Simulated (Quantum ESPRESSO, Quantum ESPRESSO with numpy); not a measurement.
## GaP: strain of the first free axis against imposed strain, fitted and tested on a withheld row

System: GaP, 2 Ga and 2 P in the cell. From the study “GaP under biaxial strain, [001] free”.

Method: DFT PBEsol, scalar-relativistic, plane waves, GBRV ultrasoft pseudopotentials (Quantum ESPRESSO 7.5). Settings shared by all rows: cutoff 45 Ry, 6×6×6 k-mesh. Under compression the gap changes by -118 meV for each per cent of compression (line through 4 points, worst residual 2 meV). Under tension the gap changes by +98 meV for each per cent of tension (line through 4 points, worst residual 2 meV). Semilocal functionals usually give gaps that are too small, and light masses that are too light along with them. Spin–orbit coupling is left out, which can shift and split bands of the heavier elements.

In-plane strain imposed, axis [001] free; members that ran out of time are missing.

The table, with one value held back:

| imposed strain | strain of the first free axis |
| --- | --- |
| -0.015 | 0.00482 |
| -0.01 | 0.00304 |
| -0.005 | 0.00134 |
| 0 | -0.00035 |
| 0.005 | -0.00201 |
| 0.01 | ? |
| 0.015 | -0.00515 |

Q: Choose a law, fit it, and give the withheld strain of the first free axis (imposed strain = 0.01).

**Law.** Within linear elasticity a free axis answers in proportion to the imposed strain x; a constant takes up the residual stress of the start and a quadratic term the anharmonic part. In symbols, η = c0 + c1 x + c2 x².

**Fit.** Least squares on 6 rows gives c0 = -3.5610e-4, c1 = -0.332371 and c2 = 0.838095.

| imposed strain | computed | fit | computed − fit |
| --- | --- | --- | --- |
| -0.015 | 0.00482 | 0.004818 | 0.000002 |
| -0.01 | 0.00304 | 0.003051 | -0.000011 |
| -0.005 | 0.00134 | 0.001327 | 0.000013 |
| 0 | -0.00035 | -0.000356 | 0.000006 |
| 0.005 | -0.00201 | -0.001997 | -0.000013 |
| 0.015 | -0.00515 | -0.005153 | 0.000003 |

The ratio is c1 = -0.332.

**Prediction.** At imposed strain = 0.01 the law predicts -0.003596. The computed value is -0.00359, within one unit of its last digit of the prediction. The row lies between fitted rows, so this is an interpolation. The miss is of the size of the rounding of the printed values.

Measured cost of this study's runs, whether or not they are used above (Quantum ESPRESSO's pw.x, PBEsol, GaP, 4 atoms, cutoff 45 Ry), all on 4 MPI ranks of Arm Neoverse V2, shared host:

| run | k-mesh | dense mesh | runs | wall time |
| --- | --- | --- | --- | --- |
| SCF | 6×6×6 | – | 2 | 33 to 44 s each |
| cell relaxation | 6×6×6 | – | 1 | 4.1 min |
| relaxation of atoms | 6×6×6 | – | 16 | 41 s to 2 min each |
| states at fixed density | 12×12×12 | 12×12×12 | 7 | 2.4 to 2.5 min each |
| bands at fixed density | – | – | 27 | 14 s to 2.4 min each |

Each time is that of one step. Some steps read the files of earlier runs, which need not all be listed here.

[Hosts, paths, dates, database ids (printed as entryN), source tags and the programs' standing remarks are cut or masked in the printed files.]
